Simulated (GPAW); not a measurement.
## Cost against accuracy in the optics of Ga2O3

Settings are changed, step by step, from a base run on Ga2O3.

Main program and level: GPAW 26.7.0; DFT, PBE, plane-wave PAW (GPAW data sets), scalar-relativistic, RPA, optical limit.

Most raw output is cut from this account.

## Step 1: The starting structure

The structure is monoclinic, space group C2/m (No. 12). The conventional cell has a = 12.214 Å, b = 3.037 Å, c = 5.798 Å, α = 90.00°, β = 103.83°, γ = 90.00°. Nearest to Ga lie 6 O at 1.94 to 2.07 Å. Nearest to Ga lie 4 O at 1.83 to 1.86 Å. Nearest to O lie 3 Ga at 1.83 to 1.94 Å. Nearest to O lie 4 Ga at 1.86 to 2.07 Å. O has 3 Ga at 1.83 to 1.94 Å nearest. Farther neighbours and most contacts between anions are not listed.

Coordinates:

```
Ga O
1.0
     6.10700   -1.51855    0.00000
     6.10700    1.51855    0.00000
    -1.38599    0.00000    5.63001
Ga O
4 6
Direct
  0.34134 0.34134 0.68598
  0.65866 0.65866 0.31402
  0.90950 0.90950 0.20540
  0.09050 0.09050 0.79460
  0.50410 0.50410 0.74340
  0.49590 0.49590 0.25660
  0.82670 0.82670 0.43680
  0.17330 0.17330 0.56320
  0.83550 0.83550 0.89020
  0.16450 0.16450 0.10980
```

## Step 2: Ground state

First the ground state: is it a metal or has it a gap?

This step: DFT, PBE, plane-wave PAW (GPAW data sets), scalar-relativistic, ground state (GPAW 26.7.0).

File gs.py:

```python
from ase import Atoms
from ase.dft.bandgap import bandgap
from gpaw import GPAW, PW, FermiDirac

atoms = Atoms(['Ga', 'Ga', 'Ga', 'Ga', 'O', 'O', 'O', 'O', 'O', 'O'],
              cell=[[6.107000000000, -1.518550000000, 0.000000000000],
                    [6.107000000000, 1.518550000000, 0.000000000000],
                    [-1.385988895900, 0.000000000000, 5.630008738000]],
              scaled_positions=[[0.341340000000, 0.341340000000, 0.685980000000],
                                [0.658660000000, 0.658660000000, 0.314020000000],
                                [0.909500000000, 0.909500000000, 0.205400000000],
                                [0.090500000000, 0.090500000000, 0.794600000000],
                                [0.504100000000, 0.504100000000, 0.743400000000],
                                [0.495900000000, 0.495900000000, 0.256600000000],
                                [0.826700000000, 0.826700000000, 0.436800000000],
                                [0.173300000000, 0.173300000000, 0.563200000000],
                                [0.835500000000, 0.835500000000, 0.890200000000],
                                [0.164500000000, 0.164500000000, 0.109800000000]],
              pbc=[True, True, True])
atoms.calc = GPAW(mode=PW(550), xc='PBE', kpts={'size': (8, 8, 4), 'gamma': True},
                  occupations=FermiDirac(0.05), maxiter=150, txt='gs.txt')
print('energy (eV)', atoms.get_potential_energy())
print('Fermi level (eV)', atoms.calc.get_fermi_level())
print('valence electrons', atoms.calc.get_number_of_electrons())
print('gap (eV)', bandgap(atoms.calc, output=None)[0])
print('direct gap (eV)', bandgap(atoms.calc, direct=True, output=None)[0])
atoms.calc.write('gs.gpw')
```

Command:

```bash
> OMP_NUM_THREADS=1 python gs.py
```

Run time: 4.2 min. Hardware: 1 thread of Arm Neoverse V1, shared host; peak memory 0.38 GiB.

Read-outs, printed or worked out from the files:

```
energy                 : -59.2278 eV
Fermi energy           : 6.436 eV
gap on the k-mesh      : 2.418 eV
direct gap on the mesh : 2.448 eV
electrons              : 48
```

There is a gap, 2.42 eV on this mesh (points off the mesh can give less), so no carriers' term is needed.

## Step 3: Bands for the response

The response needs many more empty bands than the density does.

This step: DFT, PBE, plane-wave PAW (GPAW data sets), scalar-relativistic, bands at fixed density (GPAW 26.7.0).

File nscf.py:

```python
from ase.dft.bandgap import bandgap
from gpaw import GPAW, FermiDirac

calc = GPAW('gs.gpw').fixed_density(kpts={'size': (9, 9, 5), 'gamma': True}, nbands=69, convergence={'bands': 63},
                                    occupations=FermiDirac(0.001), txt='nscf.txt')
print('gap (eV)', bandgap(calc, output=None)[0])
print('direct gap (eV)', bandgap(calc, direct=True, output=None)[0])
print('top band over the Fermi level (eV)', min(calc.get_eigenvalues(kpt=k)[62] for k in range(len(calc.get_ibz_k_points()))) - calc.get_fermi_level())
calc.write('full.gpw', mode='all')
```

Command:

```bash
> OMP_NUM_THREADS=1 python nscf.py
```

Elapsed: 17 min, on 1 thread; peak memory 0.75 GiB.

This step gave:

| Item | Value |
| --- | --- |
| gap on the k-mesh | 2.421 eV |

## Step 4: Dielectric function, RPA

Local fields let the induced charge screen the field inside the cell, which as a rule lowers ε, most along directions where the density is uneven.

This step: DFT, PBE, plane-wave PAW (GPAW data sets), scalar-relativistic, RPA, optical limit (GPAW 26.7.0).

File df.py:

```python
from gpaw.response.df import DielectricFunction

df = DielectricFunction('full.gpw', frequencies={'type': 'nonlinear', 'domega0': 0.03, 'omega2': 8},
                        ecut=50,
                        eta=0.12,
                        nbands=63,
                        txt='df.txt')
for direction in ['x', 'y', 'z']:
    df.get_dielectric_function(xc='RPA', direction=direction, filename=f'df_{direction}.csv')
```

Command:

```bash
> OMP_NUM_THREADS=1 python df.py
```

Run time: 3.3 min. Hardware: 1 thread; peak memory 0.43 GiB.

Read-outs, printed or worked out from the files:

- electronic dielectric constant ε∞, mean over x, y and z (by symmetry where fewer were run): 3.775

Sum at mesh points, not converged in k; values under the direct gap are tails of Lorentzian lines. Im ε against photon energy; read off at these points:

| photon energy (eV) | E ∥ x | E ∥ y | E ∥ z |
| --- | --- | --- | --- |
| 0.000 | 0 | 0 | 0 |
| 0.250 | 0.00332 | 0.00282 | 0.00374 |
| 0.500 | 0.00678 | 0.00571 | 0.00765 |
| 0.750 | 0.0105 | 0.00875 | 0.0119 |
| 1.000 | 0.0147 | 0.0120 | 0.0169 |
| 1.250 | 0.0198 | 0.0157 | 0.0231 |
| 1.500 | 0.0261 | 0.0200 | 0.0314 |
| 1.750 | 0.0350 | 0.0251 | 0.0444 |
| 2.000 | 0.0493 | 0.0315 | 0.0702 |
| 2.250 | 0.0818 | 0.0402 | 0.159 |
| 2.500 | 0.185 | 0.0532 | 0.445 |
| 2.750 | 0.418 | 0.0772 | 0.480 |
| 3.000 | 0.466 | 0.151 | 0.470 |
| 3.250 | 0.700 | 0.320 | 0.937 |
| 3.500 | 1.19 | 0.568 | 0.856 |
| 3.750 | 1.04 | 1.05 | 0.748 |
| 3.893 | 1.33 | 0.898 | 1.27 |
| 4.000 | 1.22 | 0.865 | 1.14 |
| 4.250 | 0.981 | 1.23 | 0.874 |
| 4.500 | 1.08 | 1.16 | 1.48 |
| 4.750 | 1.07 | 1.20 | 1.10 |
| 5.000 | 1.63 | 1.67 | 1.53 |
| 5.125 | 1.70 | 1.69 | 1.47 |
| 5.250 | 1.56 | 1.70 | 1.47 |
| 5.500 | 1.44 | 1.72 | 1.51 |
| 5.750 | 1.55 | 1.74 | 1.65 |
| 6.000 | 1.71 | 1.89 | 1.74 |
| 6.250 | 1.81 | 2.05 | 2.05 |
| 6.500 | 2.05 | 2.25 | 2.16 |
| 6.750 | 2.61 | 2.22 | 2.84 |
| 6.930 | 2.79 | 2.29 | 3.12 |
| 7.000 | 2.73 | 2.34 | 3.14 |
| 7.250 | 2.59 | 2.55 | 3.63 |
| 7.438 | 2.95 | 2.62 | 4.43 |
| 7.500 | 2.89 | 2.67 | 4.52 |
| 7.750 | 2.74 | 3.01 | 3.97 |
| 8.000 | 2.71 | 3.18 | 3.52 |
| 8.250 | 2.96 | 3.04 | 2.98 |
| 8.500 | 3.15 | 3.45 | 2.97 |
| 8.750 | 3.23 | 4.05 | 3.01 |
| 8.895 | 3.30 | 3.92 | 3.05 |
| 9.000 | 3.25 | 3.96 | 3.03 |
| 9.250 | 3.29 | 4.37 | 3.08 |
| 9.500 | 3.23 | 4.30 | 3.27 |
| 9.750 | 3.16 | 4.05 | 3.20 |
| 10.000 | 3.14 | 4.36 | 3.21 |
| 10.250 | 2.94 | 4.51 | 3.04 |
| 10.448 | 3.12 | 5.18 | 3.08 |
| 10.500 | 3.04 | 5.04 | 3.06 |
| 10.750 | 2.87 | 4.07 | 2.72 |
| 11.000 | 2.82 | 3.72 | 2.47 |
| 11.250 | 2.66 | 2.99 | 2.71 |
| 11.500 | 2.60 | 2.90 | 2.59 |
| 11.750 | 2.43 | 2.82 | 2.54 |
| 12.000 | 2.41 | 2.84 | 2.47 |
| 12.250 | 2.61 | 3.22 | 2.57 |
| 12.500 | 2.57 | 3.37 | 2.56 |
| 12.750 | 2.44 | 3.21 | 2.63 |
| 13.000 | 2.53 | 2.91 | 2.57 |
| 13.250 | 2.51 | 2.76 | 2.71 |
| 13.500 | 2.55 | 2.74 | 2.71 |
| 13.750 | 2.55 | 2.65 | 2.73 |

The Im ε (E ∥ x) has its highest peak at 8.89 eV. 

## Step 5: ALDA kernel with scissors of 2 eV

The adiabatic LDA kernel adds short-range exchange and correlation to the response; in crystals it binds no excitons.

This step: DFT, PBE, plane-wave PAW (GPAW data sets), scalar-relativistic, linear-response TDDFT with the ALDA kernel, optical limit (GPAW 26.7.0).

df.py: that of step 4 with these lines changed.

```diff
@@ -6,4 +6,5 @@
                         nbands=63,
+                        eshift=2,
                         txt='df.txt')
 for direction in ['x', 'y', 'z']:
-    df.get_dielectric_function(xc='RPA', direction=direction, filename=f'df_{direction}.csv')
+    df.get_dielectric_function(xc='ALDA', direction=direction, filename=f'df_{direction}.csv')
```

Command:

```bash
> OMP_NUM_THREADS=1 python df.py
```

The job ended after 3.6 min (1 thread; peak memory 0.88 GiB).

Numbers from this step:

```
electronic dielectric constant ε∞, mean over x, y and z (by symmetry where fewer were run) : 3.286
```

The runs together, line E ∥ x. The Im ε, E ∥ x by photon energy; read off at these points:

| photon energy (eV) | base run | ALDA kernel with scissors of 2 eV |
| --- | --- | --- |
| 0.000 | 0 | 0 |
| 0.250 | 0.00332 | 0.00130 |
| 0.500 | 0.00678 | 0.00262 |
| 0.750 | 0.0105 | 0.00397 |
| 1.000 | 0.0147 | 0.00537 |
| 1.250 | 0.0198 | 0.00686 |
| 1.500 | 0.0261 | 0.00844 |
| 1.750 | 0.0350 | 0.0102 |
| 2.000 | 0.0493 | 0.0121 |
| 2.250 | 0.0818 | 0.0142 |
| 2.500 | 0.185 | 0.0166 |
| 2.750 | 0.418 | 0.0195 |
| 3.000 | 0.466 | 0.0230 |
| 3.250 | 0.700 | 0.0274 |
| 3.500 | 1.19 | 0.0332 |
| 3.750 | 1.04 | 0.0416 |
| 3.893 | 1.33 | 0.0484 |
| 4.000 | 1.22 | 0.0555 |
| 4.250 | 0.981 | 0.0878 |
| 4.500 | 1.08 | 0.192 |
| 4.750 | 1.07 | 0.422 |
| 5.000 | 1.63 | 0.472 |
| 5.125 | 1.70 | 0.613 |
| 5.250 | 1.56 | 0.710 |
| 5.500 | 1.44 | 1.18 |
| 5.750 | 1.55 | 1.05 |
| 6.000 | 1.71 | 1.23 |
| 6.250 | 1.81 | 0.985 |
| 6.500 | 2.05 | 1.08 |
| 6.750 | 2.61 | 1.08 |
| 6.930 | 2.79 | 1.49 |
| 7.000 | 2.73 | 1.63 |
| 7.250 | 2.59 | 1.56 |
| 7.438 | 2.95 | 1.41 |
| 7.500 | 2.89 | 1.43 |
| 7.750 | 2.74 | 1.56 |
| 8.000 | 2.71 | 1.71 |
| 8.250 | 2.96 | 1.81 |
| 8.500 | 3.15 | 2.06 |
| 8.750 | 3.23 | 2.61 |
| 8.895 | 3.30 | 2.77 |
| 9.000 | 3.25 | 2.72 |
| 9.250 | 3.29 | 2.60 |
| 9.500 | 3.23 | 2.87 |
| 9.750 | 3.16 | 2.75 |
| 10.000 | 3.14 | 2.75 |
| 10.250 | 2.94 | 3.03 |
| 10.500 | 3.04 | 3.22 |
| 10.750 | 2.87 | 3.34 |
| 11.000 | 2.82 | 3.39 |
| 11.250 | 2.66 | 3.44 |
| 11.328 | 2.66 | 3.44 |
| 11.500 | 2.60 | 3.39 |
| 11.750 | 2.43 | 3.31 |
| 12.000 | 2.41 | 3.25 |
| 12.250 | 2.61 | 3.08 |
| 12.500 | 2.57 | 3.15 |
| 12.750 | 2.44 | 2.98 |
| 13.000 | 2.53 | 2.93 |
| 13.250 | 2.51 | 2.74 |
| 13.500 | 2.55 | 2.66 |
| 13.750 | 2.55 | 2.52 |

ε∞ goes from 3.78 to 3.29, at about the same cost with the bands' step included (this step alone took 3.6 min, against 3.3 min). Kernel and scissors change together here, so their effects are mixed.

## Step 6: What came out

- electronic dielectric constant ε∞, mean over x, y and z (by symmetry where fewer were run) (RPA): 3.78

**Reading.** ε∞ moves in “ALDA kernel with scissors of 2 eV” (-13 %). On the mesh the gap is 2.42 eV and the least direct gap 2.45 eV. In the base spectrum excitons and phonon-assisted transitions are missing; PBE gaps are as a rule too small, which pulls the onset down and ε∞ up. In this version of GPAW the matrix elements of the optical limit are incomplete, which can lower ε − 1 by up to a tenth where first-row anions or d states rule, and shift it by more in d metals. In the base run the sum runs over mesh points 0.24 Å⁻¹ apart with no interpolation, so peaks are partly noise of the mesh and static values carry its error.

[Machine, clock and banner lines and Python warnings are left out of the logs.]

[Logs are printed without paths, hosts, clocks, repeated set-up lines and the standing remarks that a program may print on its own settings, such as how far it seeks lower states.]

[Hosts, paths, dates, database ids (printed as entryN), source tags and the programs' standing remarks are cut or masked in the printed files.]
